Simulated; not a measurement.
**Al_H in AlH3 (R-3c): charge-transition levels and formation energies**

Charge states of Al_H in AlH3 (R-3c), set against the band edges. Model: a cell of 64 host atoms with 1 H taken out and 1 Al put in.

Calculated with an electronic-structure code; place-levels on r2SCAN runs: charge-transition levels and formation energies with image-charge correction and potential alignment at the atomic sites.

Report form: the programs' logs are mostly left out.

### 1. The starting structure

The cell holds 64 atoms: 17 Al and 47 H. Cell: a = 9.364 Å, b = 9.364 Å, c = 9.364 Å, α = 56.5°, β = 56.5°, γ = 56.5°. It derives from AlH3 (space group R-3c). Nearest the centre at fractional (0.375, 0.561, 0.689): Al28 at 0.00 Å, Al25 at 1.71 Å, Al58 at 1.71 Å, H31 at 2.41 Å, H23 at 2.41 Å, H29 at 2.41 Å, H13 at 2.41 Å, H32 at 2.42 Å.

Coordinates:

```xyz
64
Lattice="4.4328 2.5593 7.8409 -4.4328 2.5593 7.8409 0.0000 -5.1186 7.8409" Properties=species:S:1:pos:R:3 pbc="T T T"
Al    0.0000    0.0000    5.8806
Al    0.0000    0.0000    0.0000
H    -0.8260    1.1286    4.9005
H     1.3904    0.1510    4.9005
H     0.5644    1.2796    6.8608
H    -1.3904   -0.1510    6.8608
H     0.8260   -1.1286    6.8608
H    -0.5644   -1.2796    4.9005
Al    0.0000   -2.5593    9.8011
Al    0.0000   -2.5593    3.9204
H    -0.8260   -1.4307    8.8210
H     1.3904   -2.4083    8.8210
H     0.5644   -1.2796   10.7812
H    -1.3904   -2.7103   10.7812
H     0.8260   -3.6879   10.7812
H    -0.5644   -3.8389    8.8210
Al   -2.2164    1.2796    9.8011
Al   -2.2164    1.2796    3.9204
H    -3.0424    2.4083    8.8210
H    -0.8260    1.4307    8.8210
H    -1.6520    2.5593   10.7812
H    -3.6068    1.1286   10.7812
H    -1.3904    0.1510   10.7812
H    -2.7808    0.0000    8.8210
Al   -2.2164   -1.2796   13.7215
Al   -2.2164   -1.2796    7.8409
H    -3.0424   -0.1510   12.7414
Al   -0.8260   -1.1286   12.7414
H    -1.6520    0.0000   14.7016
H    -3.6068   -1.4307   14.7016
H    -1.3904   -2.4083   14.7016
H    -2.7808   -2.5593   12.7414
Al    2.2164    1.2796    9.8011
Al    2.2164    1.2796    3.9204
H     1.3904    2.4083    8.8210
H     3.6068    1.4307    8.8210
H     2.7808    2.5593   10.7812
H     0.8260    1.1286   10.7812
H     3.0424    0.1510   10.7812
H     1.6520    0.0000    8.8210
Al    2.2164   -1.2796   13.7215
Al    2.2164   -1.2796    7.8409
H     1.3904   -0.1510   12.7414
H     3.6068   -1.1286   12.7414
H     2.7808    0.0000   14.7016
H     0.8260   -1.4307   14.7016
H     3.0424   -2.4083   14.7016
H     1.6520   -2.5593   12.7414
Al    0.0000    2.5593   13.7215
Al    0.0000    2.5593    7.8409
H    -0.8260    3.6879   12.7414
H     1.3904    2.7103   12.7414
H     0.5644    3.8389   14.7016
H    -1.3904    2.4083   14.7016
H     0.8260    1.4307   14.7016
H    -0.5644    1.2796   12.7414
Al    0.0000    0.0000   17.6419
Al    0.0000    0.0000   11.7613
H    -0.8260    1.1286   16.6618
H     1.3904    0.1510   16.6618
H     0.5644    1.2796   18.6220
H    -1.3904   -0.1510   18.6220
H     0.8260   -1.1286   18.6220
H    -0.5644   -1.2796   16.6618
```

Screening for the image-charge correction: ε∞ = (4.62, 4.62, 4.82), ε0 = (11.29, 11.29, 13.67), computed on the host (DFPT, PBEsol, on the r2SCAN cell), and a cell off the functional's own equilibrium shifts the ionic part.

The cell's shortest repeat is 8.9 Å.

### 2. The runs of each charge state

A transition level is the Fermi level at which two charge states cost the same, so each charge needs its own total energy, at its own relaxed structure.

Random displacements of about 0.05 Å break the site symmetry at the start, so that the relaxation can reach a distorted minimum if there is one. Forces are taken at the zone centre alone. The cell holds 2 electrons more than the neutral one, with a uniform background that keeps it neutral on the whole.

One state's input; the others differ in charge, spin, start and seed, and in occupations where the table says so.

qm2.relax_smeared/input.yaml

```yaml
crystal:
  lattice:
    - [2.21641367, 1.27964705, 3.92043063]
    - [-2.21641367, 1.27964705, 3.92043063]
    - [0.0, -2.55929405, 3.92043065]
  atoms:
    - { symbol: Al, position: [0.5, 0.5, 0.5] }
    - { symbol: Al, position: [0.0, 0.0, 0.0] }
    - { symbol: H, position: [0.37732822, 0.75, 0.12267178] }
    - { symbol: H, position: [0.75, 0.12267178, 0.37732822] }
    - { symbol: H, position: [0.87732822, 0.62267178, 0.25] }
    - { symbol: H, position: [0.25, 0.87732822, 0.62267178] }
    - { symbol: H, position: [0.62267178, 0.25, 0.87732822] }
    - { symbol: H, position: [0.12267178, 0.37732822, 0.75] }
  supercell: [2, 2, 2]
  defects: [{ substitution: { at: 27, symbol: Al } }]
total_charge: -2
basis:
  ecutwfc: 500
  xc_grid: 2
hamiltonian:
  xc: r2scan
kpoints:
  mp_grid: { grid: [1, 1, 1] }
scf:
  occupations: { method: fermi_dirac, width: 0.01 }
  max_iter: 100
output:
  forces: true
  charged_corrections:
    epsilon: [4.62, 4.62, 4.82]
    static_epsilon: [11.29, 11.29, 13.67]
relax:
  f_tol: 0.02
  max_steps: 80
  random_displacement: { amplitude: 0.05, seed: 7286 }
checkpoint:
  write: "../qm2.relax_smeared.run"
  compress: false
  write_wavefunctions: true
  write_every: 100000
```

The run is started by

```sh
> dft run input.yaml --threads 2 --pin off --max-ram 3768MiB --backend cpu --events-out ev --progress --plain --runs-dir out
```

The relaxed structure is kept and the sampling changed to a 2×2×2 shifted mesh.

The run of this state that the levels use, under r2SCAN:

qm2.point/input.yaml

```yaml
crystal:
  checkpoint: "../qm2.relax_smeared.run"
  host: checkpoint
total_charge: -2
basis:
  ecutwfc: 500
  xc_grid: 2
hamiltonian:
  xc: r2scan
kpoints:
  mp_grid: { grid: [2, 2, 2], shift: [0.5, 0.5, 0.5] }
scf:
  occupations: { method: fermi_dirac, width: 0.01 }
  max_iter: 100
output:
  forces: true
  eigenvalues: true
  charged_corrections:
    epsilon: [4.62, 4.62, 4.82]
    static_epsilon: [11.29, 11.29, 13.67]
    defect_position: [0.375, 0.55869, 0.69131]
  eigenstates: { localisation: true }
  populations: true
  band_densities: [{ bands: [v1, v1] }, { bands: [c1, c1] }]
  write_density: true
  write_potential: true
  volumetric_format: npy
checkpoint:
  read: "../qm2.relax_smeared.run"
  write: "../qm2.point.run"
  compress: false
  write_wavefunctions: false
  write_every: 100000
```

Relaxations under r2SCAN at the zone centre alone; times on 2 threads of Intel Xeon Platinum 8259CL at 2.50GHz (Skylake/Cascade Lake), shared host:

| charge | moment (μB) | occupations | outcome | steps | largest displacement against the far atoms (Å) | time |
| --- | --- | --- | --- | --- | --- | --- |
| −2 | 0 | fixed | not converged | - | - | 1.7 min |
| −2 | 0 | fermi-dirac | converged | 16 | 1.32 | 3 min |
| −1 | 1 | fixed | converged | 14 | 1.57 | 6.1 min |
| 0 | 0 | fixed | converged | 16 | 1.58 | 2.8 min |
| +1 | 1 | fixed | converged | 14 | 1.56 | 6.4 min |
| +2 | 0 | fixed | converged | 15 | 1.54 | 2.6 min |

Single points under r2SCAN at a 2×2×2 shifted mesh; times on 2 threads of Intel Xeon Platinum 8259CL at 2.50GHz (Skylake/Cascade Lake), shared host:

| charge | moment (μB) | occupations | outcome | time |
| --- | --- | --- | --- | --- |
| −2 | 0 | fermi-dirac | converged | 63 s |
| −1 | 1 | fermi-dirac | converged | 3.4 min |
| 0 | 0 | fermi-dirac | converged | 58 s |
| +1 | 1 | fermi-dirac | converged | 2.9 min |
| +2 | 0 | fermi-dirac | converged | 60 s |

Distances (Å) from Al28 to the nearest atoms after relaxation with r2SCAN:

| charge | moment (μB) | 1. | 2. | 3. | 4. | 5. | 6. |
| --- | --- | --- | --- | --- | --- | --- | --- |
| −2 | 0 | H 1.65 | H 1.73 | H 2.28 | Al 2.47 | Al 2.51 | Al 2.52 |
| −1 | 1 | H 1.80 | H 1.82 | H 1.85 | H 1.86 | H 1.91 | Al 2.57 |
| 0 | 0 | H 1.77 | H 1.78 | H 1.78 | H 1.81 | H 1.88 | Al 2.56 |
| +1 | 1 | H 1.76 | H 1.77 | H 1.79 | H 1.82 | H 1.91 | Al 2.57 |
| +2 | 0 | H 1.75 | H 1.76 | H 1.81 | H 1.84 | H 1.94 | Al 2.58 |

### 3. place-levels, r2SCAN

A charged cell interacts with its images and the background, and its potential has another zero than the host's. place-levels removes the first by a point-charge model, screened by the static dielectric constant since the ions have relaxed around the charge, and the second by comparing potentials at atoms far from the defect.

The host is a run of the defect-free crystal in the same cutoffs, grids and k-points, so that basis and sampling errors cancel in part in the differences. The host is run in a cell of 8 atoms on a matching mesh. Its band edges are searched through the zone by a band path, so the gap is smaller than, or equal to, that on the mesh. Chemical potentials are energies per atom of H (H2 molecule) and Al (fcc), run with the same functional and cutoff.

levels.point.yaml

```yaml
host:
  run: host.point.run
states: [qm2.point.run, qm1_M1.point.run, q0.point.run, qp1_M1.point.run, qp2.point.run]
geometry_from:
  qm2.point.run: qm2.relax_smeared.run
  qm1_M1.point.run: qm1_M1.relax.run
  q0.point.run: q0.relax.run
  qp1_M1.point.run: qp1_M1.relax.run
  qp2.point.run: qp2.relax.run
  host.point.run: host.relax.run
chemical_potentials:
  H:
    energy: -15.945667
    dataset: "<sha256 of the dataset>"
  Al:
    energy: -540.416008
    dataset: <sha256 of the dataset>
```

The run is started by

```sh
> dft place-levels levels.point.yaml -- --threads 2 --pin off --max-ram 3768MiB
```

It took 0.66 s on 2 threads of Intel Xeon Platinum 8259CL at 2.50GHz (Skylake/Cascade Lake), shared host.

Levels between the charges placed, in eV above the valence top:

|  | gap (eV) | (+2/+1) | (+1/0) | (0/−1) | (−1/−2) |
| --- | --- | --- | --- | --- | --- |
| r2SCAN | 3.04 | 3.08 | 3.04 | 3.19 | 3.50 |

Corrections by state:

| charge | moment (μB) | image terms and alignment (eV) | band filling (eV) | ε used | over the lowest of its charge, as the program ranks them, band filling apart (eV) |
| --- | --- | --- | --- | --- | --- |
| +2 | 0.0 | 1.389 | - | principal values (11.29, 11.29, 13.67) | 0.000 |
| +1 | 1.0 | 0.623 | -0.209 | principal values (11.29, 11.29, 13.67) | 0.000 |
| 0 | 0.0 | 0.000 | -0.691 | - | 0.000 |
| −1 | 1.0 | -0.416 | -1.597 | principal values (11.29, 11.29, 13.67) | 0.000 |
| −2 | 0.0 | -0.506 | -1.730 | principal values (11.29, 11.29, 13.67) | 0.000 |

From the program's caveats on the states, each cut to its opening words:

- charge +2, +1 (1 μB), −1 (1 μB), −2: how wide its charge is, is not read beside other atoms or cores, and a band state would take no correction
- charge +2, +1 (1 μB), 0, −1 (1 μB), −2: its alignment with the host at atomic sites is doubtful: the cell is too small to show whether the defect's potential has decayed: take a larger one
- charge +2, +1 (1 μB): its alignment with the host at atomic sites is doubtful: the bonds of the host's hydrogens, which are not read, differ in the charged cell from the host's by [...]
- charge +2: the host's ions (past the first shell or, of a walk that freed a part, those that it held) aren't shown at rest: they stand up to 0.269 Å off their sites, 0.42 [...]
- charge +2: its sublattices stand up to 0.0367 Å off the host's, which by the two runs' forces adds about +0.07 eV to its energy against the host's, and moves the band [...]
- charge +1 (1 μB): a band-filling correction moves a carrier to the host's band edge, which changes its energy by -0.209 eV
- charge +1 (1 μB): the host's ions (past the first shell or, of a walk that freed a part, those that it held) aren't shown at rest: they stand up to 0.296 Å off their sites, 0.84 [...]
- charge +1 (1 μB): the far atoms show a dipole or second moment of the defect's charge, for which the correction takes or leaves out 0.142 eV: further moments aren't read, and [...]
- charge +1 (1 μB): its sublattices stand up to 0.0304 Å off the host's, which by the two runs' forces adds about +0.04 eV to its energy against the host's, and moves the band [...]
- charge +1 (1 μB): its moments are held at its close (magnetization.spin_locking), by a field of 0.119 eV a Bohr magneton, and its energy and levels are of the state that this [...]
- charge +1 (1 μB), −1 (1 μB): flagged: stability check not made
- charge 0: a band-filling correction moves a carrier to the host's band edge, which changes its energy by -0.691 eV
- charge 0: the far atoms show a dipole or second moment of the defect's charge, for which the correction takes or leaves out 0.235 eV: further moments aren't read, and [...]
- charge 0: its sublattices stand up to 0.0295 Å off the host's, which by the two runs' forces adds about +0.02 eV to its energy against the host's, and moves the band [...]

Formation energies (eV), elemental references (Δμ(H) = 0.00 eV, Δμ(Al) = 0.00 eV):

| charge | Fermi level at the valence top | at the conduction bottom |
| --- | --- | --- |
| +2 | -2.44 | 3.64 |
| +1 | 0.64 | 3.68 |
| 0 | 3.68 | 3.68 |
| −1 | 6.86 | 3.82 |
| −2 | 10.36 | 4.29 |

### 4. A changed set-up

In this try the input is made faulty on purpose, to show what that does.

A choice is tested by changing it alone.

levels.try0.yaml is levels.point.yaml with these lines changed:

```diff
+epsilon: 1.0001
+static_epsilon: 1.0001
```

The run is started by

```sh
> dft place-levels levels.try0.yaml -- --threads 2 --pin off --max-ram 3768MiB
```

It took 0.67 s on 2 threads of Intel Xeon Platinum 8259CL at 2.50GHz (Skylake/Cascade Lake), shared host.

The change: no screening of the image charge.

Levels in eV above the valence top; the changed ones are not the defect's:

|  | gap (eV) | (+2/+1) | (+1/0) | (0/−1) | (−1/−2) |
| --- | --- | --- | --- | --- | --- |
| changed | 3.04 | -0.10 | 2.04 | 3.23 | 3.04 |
| as set up | 3.04 | 3.08 | 3.04 | 3.19 | 3.50 |

The largest shift is 3.17 eV, band-filling terms included.

### 5. Another choice

Another version of the file is tried.

levels.try1.yaml is levels.point.yaml with these lines changed:

```diff
-  run: host.point.run
+  run: qm2.point.run
```

The run is started by

```sh
> dft place-levels levels.try1.yaml -- --threads 2 --pin off --max-ram 3768MiB
```

It took 0.02 s on 2 threads of Intel Xeon Platinum 8259CL at 2.50GHz (Skylake/Cascade Lake), shared host.

The change: a defect cell named as host.

No levels were formed: the file was rejected.

### 6. Outcome

```yaml
gap_of_the_host: 3.04 eV (r2SCAN)
level_plus_2_plus_1: 3.08 eV above the valence top, past the conduction bottom, not a change between lowest states (3.29 eV above the valence top without the band-filling term)
level_plus_1_over_0: 3.04 eV above the valence top, at the conduction bottom, not a change between lowest states (3.52 eV above the valence top without the band-filling term)
level_0_minus_1: 3.19 eV above the valence top, past the conduction bottom (4.09 eV above the valence top without the band-filling term)
level_minus_1_minus_2: 3.50 eV above the valence top, past the conduction bottom (3.63 eV above the valence top without the band-filling term)
lowest_of_the_charges_placed_just_above_the_valence_top_0p02_ev: +2
lowest_of_the_charges_placed_just_below_the_conduction_bottom_0p02_ev: +2
lowest_formation_energy_at_mid_gap_of_the_charges_run_elemental_references: 0.60 eV
```

Of the charges placed (−2, −1, 0, +1 and +2), +2 is the lowest from 0.02 eV above the valence top to 0.02 eV below the conduction bottom, a gap of 3.04 eV. Charges above +2 were not placed, so these runs say nothing of levels that involve them. States placed: +2 at 0 μB; +1 at 1 μB; 0 at 0 μB; −1 at 1 μB; −2 at 0 μB. Other spin states or structures, where not listed, weren't placed. The program finds carriers beyond a band edge of the host and adds a band-filling term at charge −2 (-1.73 eV), −1 (-1.60 eV), 0 (-0.69 eV) and +1 (-0.21 eV); steps to such a charge show no bound level, and a defect level inside a band would be read the same way. At charge −2, −1, 0, +1 and +2 the atom put in ends up to 1.6 Å from its starting place, so the name tells the start alone and the levels can join different sites. The program doubts the alignment of potentials for at least one state, a sign that the cell is small. What this leaves open: the images are only 8.9 Å apart; r2SCAN makes the gap too small and tends to spread out bound carriers; force components of up to 0.30 eV/Å remain in a run at the final settings.

[Logs are printed without paths, hosts, clocks, repeated set-up lines and the standing remarks that a program may print on its own settings, such as how far it seeks lower states.]

[Hosts, paths, dates, database ids (printed as entryN), source tags and the programs' standing remarks are cut or masked in the printed files.]

[Where a table of states has a column of steps, it counts the stored structures, which are thinned; the runs took as many ionic steps or more.]

[A defect's name tells the site on which it was built; relaxed atoms can leave that site.]

[For some hosts the program warned that the k-mesh of the response run may be too coarse for force constants and the static dielectric constant; such warnings are not shown here.]
